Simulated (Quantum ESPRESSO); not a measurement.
## How the Hubbard U moves the magnetism of GdS

How much do the magnetic results of GdS hang on the Hubbard U?

Method: PBE; plane waves with SSSP 1.3 efficiency PBE potentials, no spin-orbit coupling (settings of the first rung), in Quantum ESPRESSO 7.5.

Most raw output is cut from this account.

### 1. The starting structure

Symmetry: Fm-3m, No. 225, cubic system. The conventional cell has a = 5.591 Å, b = 5.591 Å, c = 5.591 Å, α = 90.00°, β = 90.00°, γ = 90.00°. Gd has 6 S at 2.80 Å nearest. Nearest to S lie 6 Gd at 2.80 Å. Farther neighbours and most contacts between anions are not listed.

Structure file:

```
Gd S
1.0
     0.00000    2.79560    2.79560
     2.79560    0.00000    2.79560
     2.79560    2.79560    0.00000
Gd S
1 1
Direct
  0.00000 0.00000 0.00000
  0.50000 0.50000 0.50000
```

The cell comes from Materials Project 2023-11-01, a database of computed structures, and need not be the stable phase.

### 2. Rung 1, start ferro +

ASE passes magmoms on as starting_magnetization. pw.x reads values of 1 or more as Bohr magnetons; where all are smaller, it reads them as fractions of the valence charge.

pw.py

```python
from ase import Atoms
from ase.calculators.espresso import Espresso, EspressoProfile

atoms = Atoms(['Gd', 'S'],
    cell=[[0.0, 2.7955984, 2.7955984],
         [2.7955984, 0.0, 2.7955984],
         [2.7955984, 2.7955984, 0.0]],
    scaled_positions=[[0.0, 0.0, 0.0],
         [0.5, 0.5, 0.5]],
    pbc=True,
    magmoms=[7.0, 0.0])
input_data = {
    'control': {'calculation': 'scf', 'prefix': 'pwscf', 'outdir': './tmp', 'disk_io': 'nowf'},
    'system': {'ecutwfc': 50.0, 'ecutrho': 400.0, 'nbnd': 22, 'occupations': 'smearing', 'smearing': 'fd', 'degauss': 0.00367493, 'nspin': 2},
    'electrons': {'conv_thr': 4e-09, 'electron_maxstep': 150, 'mixing_beta': 0.3},
}
atoms.calc = Espresso(
    profile=EspressoProfile(command='mpirun -n 2 pw.x -nk 2', pseudo_dir='pseudo'),
    pseudopotentials={'S': 's_pbe_v1.4.uspp.F.UPF', 'Gd': 'Gd.paw.z_18.atompaw.wentzcovitch.v1.2.upf'},
    input_data=input_data,
    kpts=(6, 6, 6),
    koffset=(0, 0, 0))
atoms.get_potential_energy()
energy = atoms.calc.results['free_energy']
print(f'free energy: {energy:.6f} eV')
print('site moments (muB):', atoms.get_magnetic_moments().round(3))
```

The run is started by

```sh
OMP_NUM_THREADS=1 python3 pw.py > pw.log
```

It took 47 s on 2 MPI ranks of Arm Neoverse V2, shared host; peak memory 0.6 GiB; 93 s of CPU time.

Spin moment in the atom's sphere by atom:

| atom | spin moment in the atom's sphere (μB) |
| --- | --- |
| Gd1 | 6.81 |
| S2 | -0.02 |

Numbers from this step:

```yaml
magnetization: 6.898 μB
final_state: ferromagnetic
```

### 3. Rung 1, start antiferro q=(0,0,1/2) +-

The wavevector q is in fractions of the reciprocal vectors of the crystal's primitive cell, as the cells of these inputs are built from it; moments change sign between cells as cos(2π q·R).

pw.py

```python
from ase import Atoms
from ase.calculators.espresso import Espresso, EspressoProfile

atoms = Atoms(['Gd', 'Gd', 'S', 'S'],
    cell=[[0.0, 2.7955984, 2.7955984],
         [2.7955984, 0.0, 2.7955984],
         [5.59119679, 5.59119679, 0.0]],
    scaled_positions=[[0.0, 0.0, 0.0],
         [0.0, 0.0, 0.5],
         [0.5, 0.5, 0.25],
         [0.5, 0.5, 0.75]],
    pbc=True,
    magmoms=[7.0, -7.0, 0.0, 0.0])
input_data = {
    'control': {'calculation': 'scf', 'prefix': 'pwscf', 'outdir': './tmp', 'disk_io': 'nowf'},
    'system': {'ecutwfc': 50.0, 'ecutrho': 400.0, 'nbnd': 33, 'occupations': 'smearing', 'smearing': 'fd', 'degauss': 0.00367493, 'nspin': 2},
    'electrons': {'conv_thr': 8e-09, 'electron_maxstep': 150, 'mixing_beta': 0.3},
}
atoms.calc = Espresso(
    profile=EspressoProfile(command='mpirun -n 2 pw.x -nk 2', pseudo_dir='pseudo'),
    pseudopotentials={'S': 's_pbe_v1.4.uspp.F.UPF', 'Gd': 'Gd.paw.z_18.atompaw.wentzcovitch.v1.2.upf'},
    input_data=input_data,
    kpts=(6, 6, 3),
    koffset=(0, 0, 0))
atoms.get_potential_energy()
energy = atoms.calc.results['free_energy']
print(f'free energy: {energy:.6f} eV')
print('site moments (muB):', atoms.get_magnetic_moments().round(3))
```

espresso.pwi

```
&CONTROL
   calculation      = 'scf'
   outdir           = './tmp'
   prefix           = 'pwscf'
   disk_io          = 'nowf'
   pseudo_dir       = 'pseudo'
/
&SYSTEM
   nbnd             = 33
   ecutwfc          = 50.0
   ecutrho          = 400.0
   occupations      = 'smearing'
   degauss          = 0.00367493
   smearing         = 'fd'
   nspin            = 2
   starting_magnetization(1) = 7.0
   starting_magnetization(2) = -7.0
   starting_magnetization(3) = 0.0
   ntyp             = 3
   nat              = 4
   ibrav            = 0
/
&ELECTRONS
   electron_maxstep = 150
   conv_thr         = 8e-09
   mixing_beta      = 0.3
/
&IONS
/
&CELL
/
&FCP
/
&RISM
/
ATOMIC_SPECIES
Gd  157.25 Gd.paw.z_18.atompaw.wentzcovitch.v1.2.upf
Gd1 157.25 Gd.paw.z_18.atompaw.wentzcovitch.v1.2.upf
S  32.06 s_pbe_v1.4.uspp.F.UPF

K_POINTS automatic
6 6 3  0 0 0

CELL_PARAMETERS angstrom
0.00000000000000 2.79559840000000 2.79559840000000
2.79559840000000 0.00000000000000 2.79559840000000
5.59119679000000 5.59119679000000 0.00000000000000

ATOMIC_POSITIONS angstrom
Gd  0.0000000000 0.0000000000 0.0000000000  
Gd1 2.7955983950 2.7955983950 0.0000000000  
S  2.7955983975 2.7955983975 2.7955984000  
S  5.5911967925 5.5911967925 2.7955984000
```

The run is started by

```sh
OMP_NUM_THREADS=1 python3 pw.py > pw.log
```

The job ended after 3.4 min (2 MPI ranks; peak memory 1.1 GiB).

Spin moment in the atom's sphere by atom:

| atom | spin moment in the atom's sphere (μB) |
| --- | --- |
| Gd1 | 6.85 |
| Gd2 | -6.85 |
| S3 | 0.00 |
| S4 | 0.00 |

Numbers from this step:

```
magnetization : 0 μB
final state   : antiferromagnetic
```

### 4. Rung 2, start ferro +

pw.in

```
&CONTROL
  calculation = 'scf'
  prefix = 'pwscf'
  outdir = './tmp'
  pseudo_dir = './pseudo'
  disk_io = 'nowf'
/
&SYSTEM
  ibrav = 0
  celldm(1) = 8
  nat = 2
  ntyp = 2
  ecutwfc = 50
  ecutrho = 400
  nbnd = 22
  occupations = 'smearing'
  smearing = 'fd'
  degauss = 0.00367493
  nspin = 2
  starting_magnetization(1) = 0.3889
  starting_magnetization(2) = 0
/
&ELECTRONS
  conv_thr = 4d-09
  electron_maxstep = 150
  mixing_beta = 0.3
/
ATOMIC_SPECIES
Gd    157.2500 Gd.paw.z_18.atompaw.wentzcovitch.v1.2.upf
S      32.0600 s_pbe_v1.4.uspp.F.UPF
CELL_PARAMETERS alat
   0.0000000000000    0.6603644154313    0.6603644154313
   0.6603644154313    0.0000000000000    0.6603644154313
   0.6603644154313    0.6603644154313    0.0000000000000
ATOMIC_POSITIONS crystal
Gd      0.0000000000    0.0000000000    0.0000000000
S       0.5000000000    0.5000000000    0.5000000000
K_POINTS automatic
6 6 6 0 0 0
HUBBARD {atomic}
U Gd-4f 1.5000
```

The run is started by

```sh
OMP_NUM_THREADS=1 mpirun -n 2 pw.x -nk 2 -in pw.in > pw.out
```

The job ended after 46 s (2 MPI ranks; peak memory 0.53 GiB).

Read from the output:

* magnetization: 6.98 μB
* final state: ferromagnetic
* largest moment: 6.900 μB

### 5. Rung 2, start antiferro q=(0,0,1/2) +-

pw.in

```
&CONTROL
  calculation = 'scf'
  prefix = 'pwscf'
  outdir = './tmp'
  pseudo_dir = './pseudo'
  disk_io = 'nowf'
/
&SYSTEM
  ibrav = 0
  celldm(1) = 8
  nat = 4
  ntyp = 3
  ecutwfc = 50
  ecutrho = 400
  nbnd = 33
  occupations = 'smearing'
  smearing = 'fd'
  degauss = 0.00367493
  nspin = 2
  starting_magnetization(1) = 0.3889
  starting_magnetization(2) = -0.3889
  starting_magnetization(3) = 0
/
&ELECTRONS
  conv_thr = 8d-09
  electron_maxstep = 150
  mixing_beta = 0.3
/
ATOMIC_SPECIES
Gd1   157.2500 Gd.paw.z_18.atompaw.wentzcovitch.v1.2.upf
Gd2   157.2500 Gd.paw.z_18.atompaw.wentzcovitch.v1.2.upf
S      32.0600 s_pbe_v1.4.uspp.F.UPF
CELL_PARAMETERS alat
   0.0000000000000    0.6603644154313    0.6603644154313
   0.6603644154313    0.0000000000000    0.6603644154313
   1.3207288308625    1.3207288308625    0.0000000000000
ATOMIC_POSITIONS crystal
Gd1     0.0000000000    0.0000000000    0.0000000000
Gd2     0.0000000000    0.0000000000    0.5000000000
S       0.5000000000    0.5000000000    0.2500000000
S       0.5000000000    0.5000000000    0.7500000000
K_POINTS automatic
6 6 3 0 0 0
HUBBARD {atomic}
U Gd1-4f 1.5000
U Gd2-4f 1.5000
```

Elapsed: 3.2 min, on 2 MPI ranks; peak memory 1 GiB.

Read from the output:

```
magnetization  : 0 μB
final state    : antiferromagnetic
largest moment : 6.958 μB
```

### 6. Rung 3, start ferro +

pw.in

```
&CONTROL
  calculation = 'scf'
  prefix = 'pwscf'
  outdir = './tmp'
  pseudo_dir = './pseudo'
  disk_io = 'nowf'
/
&SYSTEM
  ibrav = 0
  celldm(1) = 8
  nat = 2
  ntyp = 2
  ecutwfc = 50
  ecutrho = 400
  nbnd = 22
  occupations = 'smearing'
  smearing = 'fd'
  degauss = 0.00367493
  nspin = 2
  starting_magnetization(1) = 0.3889
  starting_magnetization(2) = 0
/
&ELECTRONS
  conv_thr = 4d-09
  electron_maxstep = 150
  mixing_beta = 0.3
/
ATOMIC_SPECIES
Gd    157.2500 Gd.paw.z_18.atompaw.wentzcovitch.v1.2.upf
S      32.0600 s_pbe_v1.4.uspp.F.UPF
CELL_PARAMETERS alat
   0.0000000000000    0.6603644154313    0.6603644154313
   0.6603644154313    0.0000000000000    0.6603644154313
   0.6603644154313    0.6603644154313    0.0000000000000
ATOMIC_POSITIONS crystal
Gd      0.0000000000    0.0000000000    0.0000000000
S       0.5000000000    0.5000000000    0.5000000000
K_POINTS automatic
6 6 6 0 0 0
HUBBARD {atomic}
U Gd-4f 3.0000
```

Run time: 36 s. Hardware: 2 MPI ranks; peak memory 0.53 GiB.

This step gave:

```
magnetization  : 7.055 μB
final state    : ferromagnetic
largest moment : 6.969 μB
```

### 7. Rung 3, start antiferro q=(0,0,1/2) +-

pw.in

```
&CONTROL
  calculation = 'scf'
  prefix = 'pwscf'
  outdir = './tmp'
  pseudo_dir = './pseudo'
  disk_io = 'nowf'
/
&SYSTEM
  ibrav = 0
  celldm(1) = 8
  nat = 4
  ntyp = 3
  ecutwfc = 50
  ecutrho = 400
  nbnd = 33
  occupations = 'smearing'
  smearing = 'fd'
  degauss = 0.00367493
  nspin = 2
  starting_magnetization(1) = 0.3889
  starting_magnetization(2) = -0.3889
  starting_magnetization(3) = 0
/
&ELECTRONS
  conv_thr = 8d-09
  electron_maxstep = 150
  mixing_beta = 0.3
/
ATOMIC_SPECIES
Gd1   157.2500 Gd.paw.z_18.atompaw.wentzcovitch.v1.2.upf
Gd2   157.2500 Gd.paw.z_18.atompaw.wentzcovitch.v1.2.upf
S      32.0600 s_pbe_v1.4.uspp.F.UPF
CELL_PARAMETERS alat
   0.0000000000000    0.6603644154313    0.6603644154313
   0.6603644154313    0.0000000000000    0.6603644154313
   1.3207288308625    1.3207288308625    0.0000000000000
ATOMIC_POSITIONS crystal
Gd1     0.0000000000    0.0000000000    0.0000000000
Gd2     0.0000000000    0.0000000000    0.5000000000
S       0.5000000000    0.5000000000    0.2500000000
S       0.5000000000    0.5000000000    0.7500000000
K_POINTS automatic
6 6 3 0 0 0
HUBBARD {atomic}
U Gd1-4f 3.0000
U Gd2-4f 3.0000
```

It took 2.5 min on 2 MPI ranks; peak memory 1 GiB.

This step gave:

```yaml
magnetization: 0 μB
final_state: antiferromagnetic
largest_moment: 7.024 μB
```

### 8. Rung 4, start ferro +

pw.in

```
&CONTROL
  calculation = 'scf'
  prefix = 'pwscf'
  outdir = './tmp'
  pseudo_dir = './pseudo'
  disk_io = 'nowf'
/
&SYSTEM
  ibrav = 0
  celldm(1) = 8
  nat = 2
  ntyp = 2
  ecutwfc = 50
  ecutrho = 400
  nbnd = 22
  occupations = 'smearing'
  smearing = 'fd'
  degauss = 0.00367493
  nspin = 2
  starting_magnetization(1) = 0.3889
  starting_magnetization(2) = 0
/
&ELECTRONS
  conv_thr = 4d-09
  electron_maxstep = 150
  mixing_beta = 0.3
/
ATOMIC_SPECIES
Gd    157.2500 Gd.paw.z_18.atompaw.wentzcovitch.v1.2.upf
S      32.0600 s_pbe_v1.4.uspp.F.UPF
CELL_PARAMETERS alat
   0.0000000000000    0.6603644154313    0.6603644154313
   0.6603644154313    0.0000000000000    0.6603644154313
   0.6603644154313    0.6603644154313    0.0000000000000
ATOMIC_POSITIONS crystal
Gd      0.0000000000    0.0000000000    0.0000000000
S       0.5000000000    0.5000000000    0.5000000000
K_POINTS automatic
6 6 6 0 0 0
HUBBARD {atomic}
U Gd-4f 4.5000
```

The job ended after 34 s (2 MPI ranks; peak memory 0.53 GiB; 67 s of CPU time).

This step gave:

```yaml
magnetization: 7.078 μB
final_state: ferromagnetic
largest_moment: 6.999 μB
```

### 9. Rung 4, start antiferro q=(0,0,1/2) +-

pw.in

```
&CONTROL
  calculation = 'scf'
  prefix = 'pwscf'
  outdir = './tmp'
  pseudo_dir = './pseudo'
  disk_io = 'nowf'
/
&SYSTEM
  ibrav = 0
  celldm(1) = 8
  nat = 4
  ntyp = 3
  ecutwfc = 50
  ecutrho = 400
  nbnd = 33
  occupations = 'smearing'
  smearing = 'fd'
  degauss = 0.00367493
  nspin = 2
  starting_magnetization(1) = 0.3889
  starting_magnetization(2) = -0.3889
  starting_magnetization(3) = 0
/
&ELECTRONS
  conv_thr = 8d-09
  electron_maxstep = 150
  mixing_beta = 0.3
/
ATOMIC_SPECIES
Gd1   157.2500 Gd.paw.z_18.atompaw.wentzcovitch.v1.2.upf
Gd2   157.2500 Gd.paw.z_18.atompaw.wentzcovitch.v1.2.upf
S      32.0600 s_pbe_v1.4.uspp.F.UPF
CELL_PARAMETERS alat
   0.0000000000000    0.6603644154313    0.6603644154313
   0.6603644154313    0.0000000000000    0.6603644154313
   1.3207288308625    1.3207288308625    0.0000000000000
ATOMIC_POSITIONS crystal
Gd1     0.0000000000    0.0000000000    0.0000000000
Gd2     0.0000000000    0.0000000000    0.5000000000
S       0.5000000000    0.5000000000    0.2500000000
S       0.5000000000    0.5000000000    0.7500000000
K_POINTS automatic
6 6 3 0 0 0
HUBBARD {atomic}
U Gd1-4f 4.5000
U Gd2-4f 4.5000
```

Elapsed: 2.1 min, on 2 MPI ranks; peak memory 1 GiB.

Read from the output:

- magnetization: 0 μB
- final state: antiferromagnetic
- largest moment: 7.059 μB

### 10. Rung 5, start ferro +

pw.in

```
&CONTROL
  calculation = 'scf'
  prefix = 'pwscf'
  outdir = './tmp'
  pseudo_dir = './pseudo'
  disk_io = 'nowf'
/
&SYSTEM
  ibrav = 0
  celldm(1) = 8
  nat = 2
  ntyp = 2
  ecutwfc = 50
  ecutrho = 400
  nbnd = 22
  occupations = 'smearing'
  smearing = 'fd'
  degauss = 0.00367493
  nspin = 2
  starting_magnetization(1) = 0.3889
  starting_magnetization(2) = 0
/
&ELECTRONS
  conv_thr = 4d-09
  electron_maxstep = 150
  mixing_beta = 0.3
/
ATOMIC_SPECIES
Gd    157.2500 Gd.paw.z_18.atompaw.wentzcovitch.v1.2.upf
S      32.0600 s_pbe_v1.4.uspp.F.UPF
CELL_PARAMETERS alat
   0.0000000000000    0.6603644154313    0.6603644154313
   0.6603644154313    0.0000000000000    0.6603644154313
   0.6603644154313    0.6603644154313    0.0000000000000
ATOMIC_POSITIONS crystal
Gd      0.0000000000    0.0000000000    0.0000000000
S       0.5000000000    0.5000000000    0.5000000000
K_POINTS automatic
6 6 6 0 0 0
HUBBARD {atomic}
U Gd-4f 6.0000
```

It took 34 s on 2 MPI ranks; peak memory 0.52 GiB; 67 s of CPU time.

Numbers from this step:

* magnetization: 7.082 μB
* final state: ferromagnetic
* largest moment: 7.012 μB

(Continued in part 2 of 2.)

[Logs and program files are shortened in this print: banners, set-up blocks, solver, clock and traceback lines can be left out without a mark of their own.]

[Logs are printed without paths, hosts, clocks, repeated set-up lines and the standing remarks that a program may print on its own settings, such as how far it seeks lower states.]

[Hosts, paths, dates, database ids (printed as entryN), source tags and the programs' standing remarks are cut or masked in the printed files.]

[Where a cell is said to come from a database of computed structures, the database is the Materials Project.]
